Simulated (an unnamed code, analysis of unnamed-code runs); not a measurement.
# V_F (0) in a 96-atom cell of ScOF (P2_1/c), part 2 of 2

How does the lattice of ScOF (P2_1/c) respond to V_F at charge 0, and which states lie at the filling edge? The model is a cell of 96 host atoms with 1 F taken out.

unnamed code; plane-wave PAW DFT, PBEsol; relaxation and single points of a defect supercell.

So far: Set-up; Relaxing the atoms, PBEsol.

**3. Single point on the relaxed structure**

Level of this step: plane-wave PAW DFT, PBEsol; single point of a neutral defect supercell on the structure relaxed with PBEsol (unnamed code).

This run also reports how far each state near the gap is spread, and the spin density at the nuclei.

Contents of q0_M1.point/input.yaml:

```yaml
crystal:
  checkpoint: "../q0_M1.relax_smeared.run"
  host: checkpoint
basis:
  ecutwfc: 420
  xc_grid: 2
hamiltonian:
  xc: pbesol
kpoints:
  mp_grid: { grid: [1, 1, 1] }
magnetization:
  spin_polarized: true
  initial_magnetization: 1
  spin_locking: { lock_magnetization: hard }
scf:
  occupations: { method: fermi_dirac, width: 0.01 }
  max_iter: 80
output:
  forces: true
  eigenvalues: true
  charged_corrections:
    epsilon: [[3.33, 0.0, -0.09], [0.0, 4.06, 0.0], [-0.09, 0.0, 3.96]]
    static_epsilon: [[9.23, 0.0, -0.78], [0.0, 15.47, 0.0], [-0.78, 0.0, 14.34]]
    defect_position: [0.139551, 0.663631, 0.32953]
  eigenstates: { localisation: true }
  populations: true
  efg: {}
  band_densities: [{ bands: [v1, v1] }, { bands: [c1, c1] }]
  write_density: true
  write_potential: true
  volumetric_format: npy
checkpoint:
  read: "../q0_M1.relax_smeared.run"
  write: "../q0_M1.point.run"
  compress: false
  write_wavefunctions: false
  write_every: 100000
```

The run is started by

```bash
> dft run input.yaml --threads 4 --pin off --max-ram 15073MiB --backend cpu --events-out ev --progress --plain --runs-dir out
```

Numbers of over 12 decimals in the logs are rounded to 6 here.

What it wrote:

```text
[...]
crystal.checkpoint: the structure is that of <dir>, a `relax` run, at its step 5: its result, under pbesol at a charge of 0 e; 95 atoms read, 0 with a starting moment; crystal.structure_sha256 for this input is
[...]
Crystal: 95 atoms, lattice volume = 1084.796 Å³
Basis set: ecut = 420 eV, 21205 PW (Γ), exchange–correlation on 144×160×144 points (8 copies of the dense FFT grid, shifted against one another)
Bands: 476, of which v1, the nominal top of the filled ones, is band 381 counted from 1 (380 counted from 0)
Symmetry: 1 space group operations
[...]
k-points: 1
[...]
Stability of the state it starts from, as read at its close in the collinear treatment: not read negative (Ritz values of 1 − χ₀K, real part plus size of imaginary part, from 1.1 to 1.6, by its mixing steps under no symmetry); [...]
Starting moments: Σ|m| = 1 μB on 95 of 95 sites; this step starts from the density that it was given
[...]
SCF iter   1: F=—  HF=-110516.390878 eV  |F-HF|=—  |Δ(HF+E_count)|=         —  Δρ=1.00e-6 (↑9.78e-7 ↓1.00e-6)  dr2=3.62e-8  dr2_m=8.41e-11  M=1.000 μB ∫|m|=1.034 μB  β_m=0.30  ethr=1.51e-11  ⟨swp⟩=7.0  Hψ=2438  notcnv=0
[...]
SCF iter   2: F=-110516.390878 eV  HF=-110516.390878 eV  |F-HF|=3.55e-9  |Δ(HF+E_count)|=   1.43e-9  Δρ=5.05e-7 (↑4.91e-7 ↓5.05e-7)  dr2=1.30e-8  dr2_m=5.23e-11  M=1.000 μB ∫|m|=1.034 μB  ethr=4.76e-12  ⟨swp⟩=8.0  Hψ=4296  notcnv=0
SCF 1 converged in 2 iterations: F = -110516.390878 eV  dr2 = 1.30e-8
[...]
SCF converged after 2 iterations
[...]
Magnetization: 1.0000 μB (381.0000 up, 380.0000 down)
Absolute magnetization: 1.0356 μB (∫|ρ↑−ρ↓|, with the PAW one-centre terms)
[...]
Per-site moments (μB) at R_I (Å): [(0.000104768, 0.850135), (0.00080743, 0.850920), (0.00239555, 0.848909), [... 92 left out ...]
Free energy (F): -110516.390878 eV
[...]
Internal energy: -110516.390878 eV  (E = F + TS)
E sigma→0 (E₀):  -110516.390878 eV
Fermi energy:    11.369957 (↑ 11.426277, ↓ 9.614764) eV
[...]
--- Forces (eV/Å), atoms counted from 1 ---
  atom   1  Sc    -0.00130093    -0.00136766     0.00271971
  atom   2  Sc    -0.00117297     0.00182589     0.00324553
  [... 3 atoms left out ...]
  atom   6  Sc    -0.00373439    -0.00070407    -0.00224062
  atom   7  Sc     0.00127975     0.00520456    -0.00374038
  [... 6 atoms left out ...]
  atom  14  O      0.00055170    -0.00378575     0.00176493
  [... 3 atoms left out ...]
  atom  18  F      0.00046279     0.00104990     0.00251670
  atom  19  F      0.00031476    -0.00059002     0.00121162
  atom  20  F      0.00045432     0.00116385     0.00049256
  [... 1 atom left out ...]
  atom  22  F     -0.00058774    -0.00078857    -0.00410249
  [... 23 atoms left out ...]
  atom  46  F     -0.00128355    -0.00030136     0.00467925
  [... 2 atoms left out ...]
  atom  49  Sc     0.00193468     0.00010221     0.00407242
  [... 9 atoms left out ...]
  atom  59  O     -0.00369199    -0.00125074    -0.00060372
  [... 36 atoms left out ...]
  max |Σ_I F_I| component: 7.68e-6 eV/Å
--- PAW observables at the nuclei: V_zz in 10²¹ V/m², potentials from the cell's mean, atoms counted from 1 ---
  [... 10 lines on atoms farther from the defect left out ...]
  atom   6  Sc V_zz =    +3.420712   η = 0.2353   by run symmetry: allowed
            electrostatic potential = -2368.989482 V   contact ρ = 48427.285102 e/Å³   contact ρ_s (e/Å³): all electrons +0.775845, valence +0.914160
  atom   7  Sc V_zz =    +3.374677   η = 0.3896   by run symmetry: allowed
[...]
atom  14  O  V_zz =    +0.709786   η = 0.1006   by run symmetry: allowed
[...]
atom  18  F  V_zz =    -3.816160   η = 0.9625   by run symmetry: allowed
[...]
atom  19  F  V_zz =    +3.748049   η = 0.9429   by run symmetry: allowed
[...]
atom  20  F  V_zz =    -4.335330   η = 0.7846   by run symmetry: allowed
[...]
atom  22  F  V_zz =    -4.011812   η = 0.8201   by run symmetry: allowed
[...]
atom  46  F  V_zz =    -3.828615   η = 0.8920   by run symmetry: allowed
[...]
atom  49  Sc V_zz =    -2.651118   η = 0.7275   by run symmetry: allowed
[...]
atom  59  O  V_zz =    -0.950189   η = 0.3227   by run symmetry: allowed
[...]
--- Band table (eV) ---
[...]
--- Löwdin populations: 95 sites ---
  site symbol       q [e]    m [muB]
     0     Sc      9.7804     0.0007
     1     Sc      9.7798     0.0020
  [... 3 atoms left out ...]
     5     Sc      9.9125     0.3026
     6     Sc      9.8947     0.2425
  [... 6 atoms left out ...]
    13      O      6.6764    -0.0024
  [... 3 atoms left out ...]
    17      F      7.4792     0.0031
    18      F      7.4788     0.0032
    19      F      7.4717     0.0029
  [... 1 atom left out ...]
    21      F      7.4784     0.0036
  [... 23 atoms left out ...]
    45      F      7.4778     0.0060
  [... 2 atoms left out ...]
    48     Sc      9.8891     0.2278
  [... 9 atoms left out ...]
    58      O      6.6756     0.0009
  [... 36 atoms left out ...]
  spilling = 0.002937 (of n_electrons = 761.000000)
--- Band densities, each state counted as filled ---
  window                                       electrons  max residual (eV)  cut levels
  bands: [v1, v1]                    1.000000 + 1.000000             5.5e-5           0
  bands: [c1, c1]                    1.000000 + 1.000000             1.3e-5           0
```

Run time: 44 s. Hardware: 4 threads of Arm Neoverse V1, shared host; peak memory 2.7 GiB; 2.8 min of CPU time.

States next to the filling edge at the first k-point, on the run's own zero (eigenstates.tsv). The participation number counts the atoms that a state is spread over, of 95; bands count from 0.

| spin | band | energy (eV) | occupation | participation | largest share on | share |
| --- | --- | --- | --- | --- | --- | --- |
| down | 374 | 7.274 | 1.00 | 32.6 | O86 | 0.05 |
| down | 375 | 7.279 | 1.00 | 29.8 | O63 | 0.05 |
| down | 376 | 7.305 | 1.00 | 28.8 | O84 | 0.05 |
| down | 377 | 7.309 | 1.00 | 29.4 | O12 | 0.06 |
| down | 378 | 7.354 | 1.00 | 31.3 | O16 | 0.05 |
| down | 379 | 7.359 | 1.00 | 31.4 | O35 | 0.05 |
| down | 380 | 11.865 | 0.00 | 14.0 | Sc6 | 0.15 |
| down | 381 | 12.005 | 0.00 | 41.3 | Sc8 | 0.05 |
| down | 382 | 12.018 | 0.00 | 31.6 | Sc28 | 0.07 |
| down | 383 | 12.030 | 0.00 | 37.2 | Sc27 | 0.06 |
| down | 384 | 12.041 | 0.00 | 29.6 | Sc29 | 0.08 |
| up | 375 | 7.276 | 1.00 | 29.5 | O36 | 0.06 |
| up | 376 | 7.303 | 1.00 | 28.6 | O56 | 0.06 |
| up | 377 | 7.307 | 1.00 | 29.2 | O12 | 0.06 |
| up | 378 | 7.352 | 1.00 | 30.5 | O16 | 0.05 |
| up | 379 | 7.358 | 1.00 | 30.5 | O35 | 0.05 |
| up | 380 | 10.875 | 1.00 | 7.5 | Sc6 | 0.24 |
| up | 381 | 11.979 | 0.00 | 41.4 | Sc7 | 0.07 |
| up | 382 | 12.011 | 0.00 | 33.8 | Sc28 | 0.06 |
| up | 383 | 12.020 | 0.00 | 32.4 | Sc31 | 0.06 |
| up | 384 | 12.025 | 0.00 | 45.1 | Sc30 | 0.05 |
| up | 385 | 12.030 | 0.00 | 41.7 | Sc29 | 0.05 |

Under PBEsol at the zone centre alone, the highest filled state is spin up, spread over 8 of 95 atoms, and the lowest empty one, 0.99 eV above it, is spin down, spread over 14 of 95 atoms.

Valence electrons by atom (Löwdin), nearest atoms first, with the excess over far atoms of the same element, which can also hold differences between inequivalent host sites (the log counts sites from 0):

| atom | distance from the centre (Å) | electrons | excess |
| --- | --- | --- | --- |
| Sc6 | 2.14 | 9.912 | 0.131 |
| Sc7 | 2.21 | 9.895 | 0.114 |
| Sc49 | 2.28 | 9.889 | 0.108 |
| O59 | 2.45 | 6.676 | 0.002 |
| F20 | 2.53 | 7.472 | -0.007 |
| F46 | 2.70 | 7.478 | -0.001 |
| F22 | 2.71 | 7.478 | 0.000 |
| F19 | 2.73 | 7.479 | 0.000 |

The largest moments in the atoms' spheres: Sc6 0.09, Sc49 0.07, Sc7 0.07, F46 0.01, O59 0.01, F20 0.01 μB.

Isotropic hyperfine couplings from the contact spin densities (Fermi contact term with core polarisation, no dipolar part), the largest:

| atom | isotope | distance from the centre (Å) | contact spin density (e/Å³) | A (MHz) |
| --- | --- | --- | --- | --- |
| Sc6 | 45Sc | 2.14 | 0.776 | 125.0 |
| F46 | 19F | 2.70 | 0.137 | 85.3 |
| F22 | 19F | 2.71 | 0.136 | 84.6 |
| Sc7 | 45Sc | 2.21 | 0.486 | 78.4 |
| F18 | 19F | 2.74 | 0.0947 | 59.0 |
| F19 | 19F | 2.73 | 0.0813 | 50.7 |
| F20 | 19F | 2.53 | 0.0768 | 47.9 |
| Sc49 | 45Sc | 2.28 | 0.287 | 46.3 |
| F64 | 19F | 5.13 | 0.0218 | 13.6 |
| Sc51 | 45Sc | 4.08 | 0.0480 | 7.7 |

Spin density in the bc plane at fractional x = 0.140, through the centre, with atoms of Sc and O and F within 0.45 Å of it.

Ten even steps from '0' (0.000 e/Å³) to '9' (0.072 e/Å³), each cell a mean:
```
00000000000000000000000000000000
00000000000000000000000000000000
00000000000000000000000000000000
00000000000000000000000000000000
00000000000000000000000000000000
00000000000000000000000000000000
00000000000000000000000000000000
00000000000000000000000000000000
00000000000000000000000000000000
00000000000000000000000000000000
00000000000000000000000000000000
00000000000000000000000000000000
00000000000000012001111110000000
00000000000000044134444321000000
00000000000000022577777642000000
00000000000000000478999973000000
00000000000000000357899862000000
00000000000000000135687631000000
00000000000000000112454210100000
00000000000000000000111000100000
00000000000000000000000000000000
00000000000000000000000000000000
00000000000000000000000000000000
00000000000000000000000000000000
```
Columns run along b (11.5 Å), rows up along c (10.4 Å). Atoms in or near the plane, at fractional coordinates: Sc at (0.99, 0.11), O at (0.12, 0.24), O at (0.13, 0.49), F at (0.83, 0.17), F at (0.59, 0.08), Sc at (0.99, 0.61), O at (0.12, 0.74), O at (0.13, 0.99), F at (0.66, 0.83), F at (0.84, 0.67), F at (0.59, 0.58).

Valence density in the bc plane at fractional x = 0.140, through the centre, with atoms of Sc and O and F within 0.45 Å of it. It is the smooth field of the valence electrons, not physical close to the nuclei.

Ten steps, logarithmic in the rise over the least value, from '0' (0 e/Å³) to '9' (10 e/Å³), each cell a mean:
```
12478752234543344321100000235431
01345532112222577631222101256531
00122222111112577633565311244420
00122222112332455435898521122100
01245532124553221125898421111000
02478752235764200012454212332100
12478742235543100001111135764211
54455432333321000011110147985335
87422223443210000234421136774368
87422223443321001368741013332478
75345532235653101478741000011257
33478752246764212345420000012223
12478752235543345322100000245431
01345532112223577631000001256531
00122222111113677631000001244420
00122222112333455311000011122100
01245532134553221100001111111000
02478752235764200000000112332100
12578742235543100000000135764211
54455432333321000011111147985234
87422223443210000245421136764368
87422223443331001478741113332378
75345532235653101478631000111257
33478753246764211345420000012223
```
Columns run along b (11.5 Å), rows up along c (10.4 Å). Atoms in or near the plane, at fractional coordinates: Sc at (0.99, 0.11), O at (0.12, 0.24), O at (0.13, 0.49), F at (0.83, 0.17), F at (0.59, 0.08), Sc at (0.99, 0.61), O at (0.12, 0.74), O at (0.13, 0.99), F at (0.66, 0.83), F at (0.84, 0.67), F at (0.59, 0.58).

Electrostatic potential energy in the bc plane at fractional x = 0.140, through the centre, with atoms of Sc and O and F within 0.45 Å of it. With pseudopotentials it is smooth inside the atoms' cores, unlike the true potential.

Values in eV, 13 rows by 16 columns, each cell a mean:
```
 12   0 -16   7  10   6   6 -10 -14   5  13  13  12   9   0  11
 13  12   9   3   7  12   6 -20 -21   3 -13  -2   9   7   7  13
 13   6  -6   7  10  -1   3   5   5   7 -22  -6   9   8  11  12
  6  -7 -23   6   6  -2   7  13  12  12  11  11   4 -12   8   7
-23   3   9   2  -7   4  12  13  13   6   8  11   0 -18   2 -20
-23   2   3   6   2   0   9  13  10 -21  -5  13  13  12   4 -24
  6  -6 -28   6  10  -7   3   3   1   5  12  14  13  12   7   5
 13  10   3   5   8  12   5 -22 -24   4  13  13  11   7  -1  12
 13  12   8   5   8   9   7  -7  -6   8  13  12   9   7  11  13
 11  -4 -24   7  10  -9   2  11  11  12  13  12   9   5  11  11
 -7   0  -4   5  -1   5  12  13  13  12  11  11  -5 -28   4  -4
-30   1  11   3  -6   5  12  13  12 -13  -1  12   9   3   2 -29
 -7  -2 -17   7   8 -11   2  10   8  -6   5  13  13  13   7  -8
```
Columns run along b (11.5 Å; values clipped at the 3rd and 97th percentile), rows up along c (10.4 Å). Atoms in or near the plane, at fractional coordinates: Sc at (0.99, 0.11), O at (0.12, 0.24), O at (0.13, 0.49), F at (0.83, 0.17), F at (0.59, 0.08), Sc at (0.99, 0.61), O at (0.12, 0.74), O at (0.13, 0.99), F at (0.66, 0.83), F at (0.84, 0.67), F at (0.59, 0.58).

From the caveats of place-levels on the PBEsol run of this state at the zone centre alone, each cut to its opening words:

- charge 0 (1 μB): its only k-point is the zone centre, where a defect's energies can be off by tenths of an eV or more
- charge 0 (1 μB): flagged: stability check not made

**4. What came out**

```
charge                                                                 : 0
total moment                                                           : 1.00 μB, locked in the input
energy gained in the first finished relaxation of this state as set up : 3.83 eV, from the randomly displaced start
largest displacement from the ideal sites                              : 0.10 Å
atoms nearest to the centre                                            : Sc 2.14, Sc 2.21, Sc 2.28, O 2.45, F 2.53, F 2.70, F 2.71, F 2.73, F 2.74 Å
highest filled state at the first k-point                              : spin up, spread over 8 of 95 atoms
lowest empty state at the first k-point                                : 0.99 eV above it, spin down, spread over 14 of 95 atoms
largest contact hyperfine coupling                                     : 125 MHz (45Sc, Sc6)
```

**Reading.** At charge 0 the cell relaxes by 3.83 eV from its start (a figure that depends in part on that start) in its first finished relaxation; after the last one (PBEsol) atoms stand up to 0.10 Å from the ideal sites; at the first k-point the highest filled state is spread over 8 of 95 atoms and the lowest empty one lies 0.99 eV above it. place-levels (PBEsol) holds charge 0 at 1 μB. The energy fell by 3.830 eV from the randomly displaced start; against the sites as typed, O59 ends farthest off, by 0.10 Å, once the mean shift is taken out. Limits: sampling at the zone centre alone can move energies of charged and open-shell states by tenths of an eV or more in cells of this size; PBEsol makes the gap too small and tends to spread out bound carriers.

[Logs are printed without paths, hosts, clocks, repeated set-up lines and the standing remarks that a program may print on its own settings, such as how far it seeks lower states.]

[Hosts, paths, dates, database ids (printed as entryN), source tags and the programs' standing remarks are cut or masked in the printed files.]

[A defect's name tells the site on which it was built; relaxed atoms can leave that site.]

[For some hosts the program warned that the k-mesh of the response run may be too coarse for force constants and the static dielectric constant; such warnings are not shown here.]
